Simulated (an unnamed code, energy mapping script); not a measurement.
# EuGa2: J from the energies of magnetic orders

Wanted: the magnetic order of EuGa2, its couplings and an estimate of its ordering temperature, by PBE+U (7.2 eV).

Method: PBE with U = 7.2 eV on Eu f, ortho-atomic projectors, SCF threshold 1e-05 eV; plane waves, U on orthogonalised atomic orbitals unless named otherwise, collinear spin, no spin–orbit coupling, in the unnamed code.

This is a report of a sequence of runs, with most program output left out.

## 1. The starting structure

It takes space group P6/mmm (No. 191, hexagonal). The conventional cell has a = 4.345 Å, b = 4.345 Å, c = 4.520 Å, α = 90.00°, β = 90.00°, γ = 120.00°. Nearest to Eu lie 12 Ga at 3.38 Å. Ga has 3 Ga at 2.51 Å and 6 Eu at 3.38 Å nearest. Farther neighbours are not listed.

The U corrects the self-interaction that lets semilocal functionals spread d and f electrons too far. Its value here is typed, not computed. Settings are also changed on purpose: SCF threshold 1e-05 eV.

## 2. One set of occupation matrices for all orders

A corrected shell can settle in several orbital fillings. One parallel run, with an occupation width a fifth wider than the orders use, therefore is to supply the occupation matrices. All orders start from them.

File input.yaml:

```yaml
crystal:
  lattice:
    - [4.345, 0.0, 0.0]
    - [-2.1725, 3.762880379, 0.0]
    - [0.0, 0.0, 4.52]
  atoms:
    - { symbol: Eu, position: [0.0, 0.0, 0.0], spin: 7.0 }
    - { symbol: Ga, position: [0.333333333, 0.666666667, 0.5] }
    - { symbol: Ga, position: [0.666666667, 0.333333333, 0.5] }
magnetization:
  spin_polarized: true
kpoints:
  mp_grid: { grid: [10, 10, 9] }
hamiltonian:
  xc: pbe
  hubbard:
    sites: [{ species: Eu, l: f, u_eff: 7.2 }]
    projectors: ortho-atomic
scf:
  occupations: { method: fermi_dirac, width: 0.12 }
  convergence: { dr2_threshold: 1.0e-05 }
output:
  eigenvalues: true
```

Run with:

```console
$ dft run input.yaml --threads 4 --pin off --max-ram 8192MiB --backend cpu --events-out ev --progress --plain --runs-dir out
```

The job ended after 14 s (4 threads of Arm Neoverse V2, shared host; peak memory 0.63 GiB; 52 s of CPU time).

The run finished with changed settings (dr2 = 1e-05); it serves as a test.

## 3. Parallel start in cell A (6 atoms)

The parallel order is the zero of energy for this cell and mesh.

File input.yaml:

```yaml
crystal:
  lattice:
    - [-4.345, 0.0, 0.0]
    - [0.0, 0.0, -4.52]
    - [0.0, -7.525760758, 0.0]
  atoms:
    - { symbol: Eu, position: [0.5, 0.0, 0.5], spin: 7.0 }
    - { symbol: Eu, position: [0.0, 0.0, 0.0], spin: 7.0 }
    - { symbol: Ga, position: [0.500000001, 0.5, 0.166666666] }
    - { symbol: Ga, position: [0.0, 0.5, 0.666666666] }
    - { symbol: Ga, position: [0.0, 0.5, 0.333333334] }
    - { symbol: Ga, position: [0.499999999, 0.5, 0.833333334] }
magnetization:
  spin_polarized: true
kpoints:
  mp_grid: { grid: [9, 9, 5] }
hamiltonian:
  xc: pbe
  hubbard:
    sites:
      - { species: Eu, l: f, u_eff: 7.2 }
      - { site: 0, l: f, u_eff: 7.2, starting_ns: [{ spin: up, occupation_matrix: eu1_major }, { spin: down, occupation_matrix: eu1_minor }] }
      - { site: 1, l: f, u_eff: 7.2, starting_ns: [{ spin: up, occupation_matrix: eu1_major }, { spin: down, occupation_matrix: eu1_minor }] }
    projectors: ortho-atomic
    occupation_matrices:
      eu1_major:
        matrix:
          - [0.995, 0.0, 0.0, 0.0, 0.0, 0.0, 0.0]
          - [0.0, 0.994, 0.0, 0.0, 0.0, 0.0, 0.0]
          - [0.0, 0.0, 0.994, 0.0, 0.0, 0.0, 0.0]
          - [0.0, 0.0, 0.0, 0.992, 0.0, 0.0, 0.0]
          - [0.0, 0.0, 0.0, 0.0, 0.992, 0.0, 0.0]
          - [0.0, 0.0, 0.0, 0.0, 0.0, 0.996, 0.0]
          - [0.0, 0.0, 0.0, 0.0, 0.0, 0.0, 0.993]
      eu1_minor:
        matrix:
          - [0.001, 0.0, 0.0, 0.0, 0.0, 0.0, 0.0]
          - [0.0, 0.001, 0.0, 0.0, 0.0, 0.0, 0.0]
          - [0.0, 0.0, 0.001, 0.0, 0.0, 0.0, 0.0]
          - [0.0, 0.0, 0.0, 0.001, 0.0, 0.0, 0.0]
          - [0.0, 0.0, 0.0, 0.0, 0.001, 0.0, 0.0]
          - [0.0, 0.0, 0.0, 0.0, 0.0, 0.001, 0.0]
          - [0.0, 0.0, 0.0, 0.0, 0.0, 0.0, 0.001]
scf:
  occupations: { method: fermi_dirac, width: 0.1 }
  convergence: { dr2_threshold: 1.0e-05 }
output:
  eigenvalues: true
```

Wall time 53 s (4 threads); peak memory 1.3 GiB.

The run ends ferromagnetic.

## 4. Compensated +− start in cell A (6 atoms)

This order reverses 4 of the 6 neighbours at 4.34 Å and 0 of the 2 neighbours at 4.52 Å, counted for an average magnetic atom.

input.yaml, as its differences from that of step 3:

```diff
@@ -7,3 +7,3 @@
     - { symbol: Eu, position: [0.5, 0.0, 0.5], spin: 7.0 }
-    - { symbol: Eu, position: [0.0, 0.0, 0.0], spin: 7.0 }
+    - { symbol: Eu, position: [0.0, 0.0, 0.0], spin: -7.0 }
     - { symbol: Ga, position: [0.500000001, 0.5, 0.166666666] }
@@ -22,3 +22,3 @@
       - { site: 0, l: f, u_eff: 7.2, starting_ns: [{ spin: up, occupation_matrix: eu1_major }, { spin: down, occupation_matrix: eu1_minor }] }
-      - { site: 1, l: f, u_eff: 7.2, starting_ns: [{ spin: up, occupation_matrix: eu1_major }, { spin: down, occupation_matrix: eu1_minor }] }
+      - { site: 1, l: f, u_eff: 7.2, starting_ns: [{ spin: up, occupation_matrix: eu1_minor }, { spin: down, occupation_matrix: eu1_major }] }
     projectors: ortho-atomic
```

It took 26 s on 4 threads; peak memory 1.3 GiB; 1.7 min of CPU time.

The run ends antiferromagnetic, 3.42 meV a magnetic atom above the parallel order of its cell (energies taken at zero occupation width, not the printed F).

## 5. Run 3 (parallel; cell B, 6 atoms)

The parallel order again, as the reference for this cell.

This run holds the same structure in another cell (b 4.520 → 4.345 Å, c 7.526 → 9.040 Å, γ 90.0 → 120.0°).

File input.yaml:

```yaml
crystal:
  lattice:
    - [4.345, 0.0, 0.0]
    - [-2.1725, 3.762880379, 0.0]
    - [0.0, 0.0, 9.04]
  atoms:
    - { symbol: Eu, position: [0.0, 0.0, 0.0], spin: 7.0 }
    - { symbol: Eu, position: [0.0, 0.0, 0.5], spin: 7.0 }
    - { symbol: Ga, position: [0.333333333, 0.666666667, 0.25] }
    - { symbol: Ga, position: [0.333333333, 0.666666667, 0.75] }
    - { symbol: Ga, position: [0.666666667, 0.333333333, 0.25] }
    - { symbol: Ga, position: [0.666666667, 0.333333333, 0.75] }
magnetization:
  spin_polarized: true
kpoints:
  mp_grid: { grid: [10, 10, 5] }
hamiltonian:
  xc: pbe
  hubbard:
    sites:
      - { species: Eu, l: f, u_eff: 7.2 }
      - { site: 0, l: f, u_eff: 7.2, starting_ns: [{ spin: up, occupation_matrix: eu1_major }, { spin: down, occupation_matrix: eu1_minor }] }
      - { site: 1, l: f, u_eff: 7.2, starting_ns: [{ spin: up, occupation_matrix: eu1_major }, { spin: down, occupation_matrix: eu1_minor }] }
    projectors: ortho-atomic
    occupation_matrices:
      eu1_major:
        matrix:
          - [0.995, 0.0, 0.0, 0.0, 0.0, 0.0, 0.0]
          - [0.0, 0.994, 0.0, 0.0, 0.0, 0.0, 0.0]
          - [0.0, 0.0, 0.994, 0.0, 0.0, 0.0, 0.0]
          - [0.0, 0.0, 0.0, 0.992, 0.0, 0.0, 0.0]
          - [0.0, 0.0, 0.0, 0.0, 0.992, 0.0, 0.0]
          - [0.0, 0.0, 0.0, 0.0, 0.0, 0.996, 0.0]
          - [0.0, 0.0, 0.0, 0.0, 0.0, 0.0, 0.993]
      eu1_minor:
        matrix:
          - [0.001, 0.0, 0.0, 0.0, 0.0, 0.0, 0.0]
          - [0.0, 0.001, 0.0, 0.0, 0.0, 0.0, 0.0]
          - [0.0, 0.0, 0.001, 0.0, 0.0, 0.0, 0.0]
          - [0.0, 0.0, 0.0, 0.001, 0.0, 0.0, 0.0]
          - [0.0, 0.0, 0.0, 0.0, 0.001, 0.0, 0.0]
          - [0.0, 0.0, 0.0, 0.0, 0.0, 0.001, 0.0]
          - [0.0, 0.0, 0.0, 0.0, 0.0, 0.0, 0.001]
scf:
  occupations: { method: fermi_dirac, width: 0.1 }
  convergence: { dr2_threshold: 1.0e-05 }
output:
  eigenvalues: true
```

Elapsed: 31 s, on 4 threads; peak memory 0.97 GiB; 1.9 min of CPU time.

The run ends ferromagnetic. For each magnetic atom its energy differs from the parallel run of the first cell by -0.51 meV, an error that one common reference would have brought in.

## 6. Order 4: compensated +−, cell B of 6 atoms

This order reverses 0 of the 6 neighbours at 4.34 Å and 2 of the 2 neighbours at 4.52 Å, counted for an average magnetic atom.

input.yaml, as its differences from that of step 5:

```diff
@@ -7,3 +7,3 @@
     - { symbol: Eu, position: [0.0, 0.0, 0.0], spin: 7.0 }
-    - { symbol: Eu, position: [0.0, 0.0, 0.5], spin: 7.0 }
+    - { symbol: Eu, position: [0.0, 0.0, 0.5], spin: -7.0 }
     - { symbol: Ga, position: [0.333333333, 0.666666667, 0.25] }
@@ -22,3 +22,3 @@
       - { site: 0, l: f, u_eff: 7.2, starting_ns: [{ spin: up, occupation_matrix: eu1_major }, { spin: down, occupation_matrix: eu1_minor }] }
-      - { site: 1, l: f, u_eff: 7.2, starting_ns: [{ spin: up, occupation_matrix: eu1_major }, { spin: down, occupation_matrix: eu1_minor }] }
+      - { site: 1, l: f, u_eff: 7.2, starting_ns: [{ spin: up, occupation_matrix: eu1_minor }, { spin: down, occupation_matrix: eu1_major }] }
     projectors: ortho-atomic
```

The job ended after 16 s (4 threads; peak memory 0.96 GiB).

The run ends antiferromagnetic, 8.77 meV a magnetic atom above the parallel order of its cell (energies taken at zero occupation width, not the printed F).

## 7. Run 5 (parallel; cell C, 6 atoms)

This run holds the same structure in another cell (b 4.345 → 6.270 Å, c 9.040 → 6.270 Å, α 90.0 → 73.8°, β 90.0 → 69.7°, γ 120.0 → 69.7°).

input.yaml, as its differences from that of step 6:

```diff
@@ -3,11 +3,11 @@
     - [4.345, 0.0, 0.0]
-    - [-2.1725, 3.762880379, 0.0]
-    - [0.0, 0.0, 9.04]
+    - [2.1725, -3.762880379, -4.52]
+    - [2.1725, 3.762880379, -4.52]
   atoms:
     - { symbol: Eu, position: [0.0, 0.0, 0.0], spin: 7.0 }
-    - { symbol: Eu, position: [0.0, 0.0, 0.5], spin: -7.0 }
-    - { symbol: Ga, position: [0.333333333, 0.666666667, 0.25] }
-    - { symbol: Ga, position: [0.333333333, 0.666666667, 0.75] }
-    - { symbol: Ga, position: [0.666666667, 0.333333333, 0.25] }
-    - { symbol: Ga, position: [0.666666667, 0.333333333, 0.75] }
+    - { symbol: Eu, position: [0.5, 0.5, 0.5], spin: 7.0 }
+    - { symbol: Ga, position: [0.25, 0.416666667, 0.083333334] }
+    - { symbol: Ga, position: [0.75, 0.916666666, 0.583333333] }
+    - { symbol: Ga, position: [0.75, 0.583333334, 0.916666666] }
+    - { symbol: Ga, position: [0.25, 0.083333334, 0.416666666] }
 magnetization:
@@ -15,3 +15,3 @@
 kpoints:
-  mp_grid: { grid: [10, 10, 5] }
+  mp_grid: { grid: [10, 10, 10] }
 hamiltonian:
@@ -22,3 +22,3 @@
       - { site: 0, l: f, u_eff: 7.2, starting_ns: [{ spin: up, occupation_matrix: eu1_major }, { spin: down, occupation_matrix: eu1_minor }] }
-      - { site: 1, l: f, u_eff: 7.2, starting_ns: [{ spin: up, occupation_matrix: eu1_minor }, { spin: down, occupation_matrix: eu1_major }] }
+      - { site: 1, l: f, u_eff: 7.2, starting_ns: [{ spin: up, occupation_matrix: eu1_major }, { spin: down, occupation_matrix: eu1_minor }] }
     projectors: ortho-atomic
```

Run time: 1.8 min. Hardware: 4 threads; peak memory 2.4 GiB.

The run ends ferromagnetic. For each magnetic atom its energy differs from the parallel run of the first cell by 0.32 meV, an error that one common reference would have brought in.

## 8. Order 6: compensated +−, cell C of 6 atoms

This order reverses 4 of the 6 neighbours at 4.34 Å and 2 of the 2 neighbours at 4.52 Å, counted for an average magnetic atom.

input.yaml, as its differences from that of step 7:

```diff
@@ -7,3 +7,3 @@
     - { symbol: Eu, position: [0.0, 0.0, 0.0], spin: 7.0 }
-    - { symbol: Eu, position: [0.5, 0.5, 0.5], spin: 7.0 }
+    - { symbol: Eu, position: [0.5, 0.5, 0.5], spin: -7.0 }
     - { symbol: Ga, position: [0.25, 0.416666667, 0.083333334] }
@@ -22,3 +22,3 @@
       - { site: 0, l: f, u_eff: 7.2, starting_ns: [{ spin: up, occupation_matrix: eu1_major }, { spin: down, occupation_matrix: eu1_minor }] }
-      - { site: 1, l: f, u_eff: 7.2, starting_ns: [{ spin: up, occupation_matrix: eu1_major }, { spin: down, occupation_matrix: eu1_minor }] }
+      - { site: 1, l: f, u_eff: 7.2, starting_ns: [{ spin: up, occupation_matrix: eu1_minor }, { spin: down, occupation_matrix: eu1_major }] }
     projectors: ortho-atomic
```

Elapsed: 1.7 min, on 4 threads; peak memory 2.5 GiB; 6.8 min of CPU time.

The run ends antiferromagnetic, 7.57 meV a magnetic atom above the parallel order of its cell (energies taken at zero occupation width, not the printed F).

## 9. Order 7: parallel, cell D of 9 atoms

File input.yaml:

```yaml
crystal:
  lattice:
    - [4.345, 0.0, 0.0]
    - [-2.1725, 3.762880379, 4.52]
    - [0.0, -7.525760758, 4.52]
  atoms:
    - { symbol: Eu, position: [0.666666667, 0.333333333, 0.666666667], spin: 7.0 }
    - { symbol: Eu, position: [0.0, 0.0, 0.0], spin: 7.0 }
    - { symbol: Eu, position: [0.333333333, 0.666666667, 0.333333333], spin: 7.0 }
    - { symbol: Ga, position: [0.944444444, 0.888888889, 0.611111111] }
    - { symbol: Ga, position: [0.277777777, 0.555555556, 0.944444444] }
    - { symbol: Ga, position: [0.611111111, 0.222222222, 0.277777778] }
    - { symbol: Ga, position: [0.388888889, 0.777777778, 0.722222222] }
    - { symbol: Ga, position: [0.722222223, 0.444444444, 0.055555556] }
    - { symbol: Ga, position: [0.055555556, 0.111111111, 0.388888889] }
magnetization:
  spin_polarized: true
kpoints:
  mp_grid: { grid: [10, 10, 5] }
hamiltonian:
  xc: pbe
  hubbard:
    sites:
      - { species: Eu, l: f, u_eff: 7.2 }
      - { site: 0, l: f, u_eff: 7.2, starting_ns: [{ spin: up, occupation_matrix: eu1_major }, { spin: down, occupation_matrix: eu1_minor }] }
      - { site: 1, l: f, u_eff: 7.2, starting_ns: [{ spin: up, occupation_matrix: eu1_major }, { spin: down, occupation_matrix: eu1_minor }] }
      - { site: 2, l: f, u_eff: 7.2, starting_ns: [{ spin: up, occupation_matrix: eu1_major }, { spin: down, occupation_matrix: eu1_minor }] }
    projectors: ortho-atomic
    occupation_matrices:
      eu1_major:
        matrix:
          - [0.995, 0.0, 0.0, 0.0, 0.0, 0.0, 0.0]
          - [0.0, 0.994, 0.0, 0.0, 0.0, 0.0, 0.0]
          - [0.0, 0.0, 0.994, 0.0, 0.0, 0.0, 0.0]
          - [0.0, 0.0, 0.0, 0.992, 0.0, 0.0, 0.0]
          - [0.0, 0.0, 0.0, 0.0, 0.992, 0.0, 0.0]
          - [0.0, 0.0, 0.0, 0.0, 0.0, 0.996, 0.0]
          - [0.0, 0.0, 0.0, 0.0, 0.0, 0.0, 0.993]
      eu1_minor:
        matrix:
          - [0.001, 0.0, 0.0, 0.0, 0.0, 0.0, 0.0]
          - [0.0, 0.001, 0.0, 0.0, 0.0, 0.0, 0.0]
          - [0.0, 0.0, 0.001, 0.0, 0.0, 0.0, 0.0]
          - [0.0, 0.0, 0.0, 0.001, 0.0, 0.0, 0.0]
          - [0.0, 0.0, 0.0, 0.0, 0.001, 0.0, 0.0]
          - [0.0, 0.0, 0.0, 0.0, 0.0, 0.001, 0.0]
          - [0.0, 0.0, 0.0, 0.0, 0.0, 0.0, 0.001]
scf:
  occupations: { method: fermi_dirac, width: 0.1 }
  convergence: { dr2_threshold: 1.0e-05 }
output:
  eigenvalues: true
```

The job ended after 3.7 min (4 threads; peak memory 4.2 GiB).

The run ends ferromagnetic. For each magnetic atom its energy differs from the parallel run of the first cell by 0.29 meV, an error that one common reference would have brought in.

[end of part 1 of 2]

[Logs and program files are shortened in this print: banners, set-up blocks, solver, clock and traceback lines can be left out without a mark of their own.]

[Logs are printed without paths, hosts, clocks, repeated set-up lines and the standing remarks that a program may print on its own settings, such as how far it seeks lower states.]

[Hosts, paths, dates, database ids (printed as entryN), source tags and the programs' standing remarks are cut or masked in the printed files.]

[Where a cell is said to come from a database of computed structures, the database is the Materials Project.]
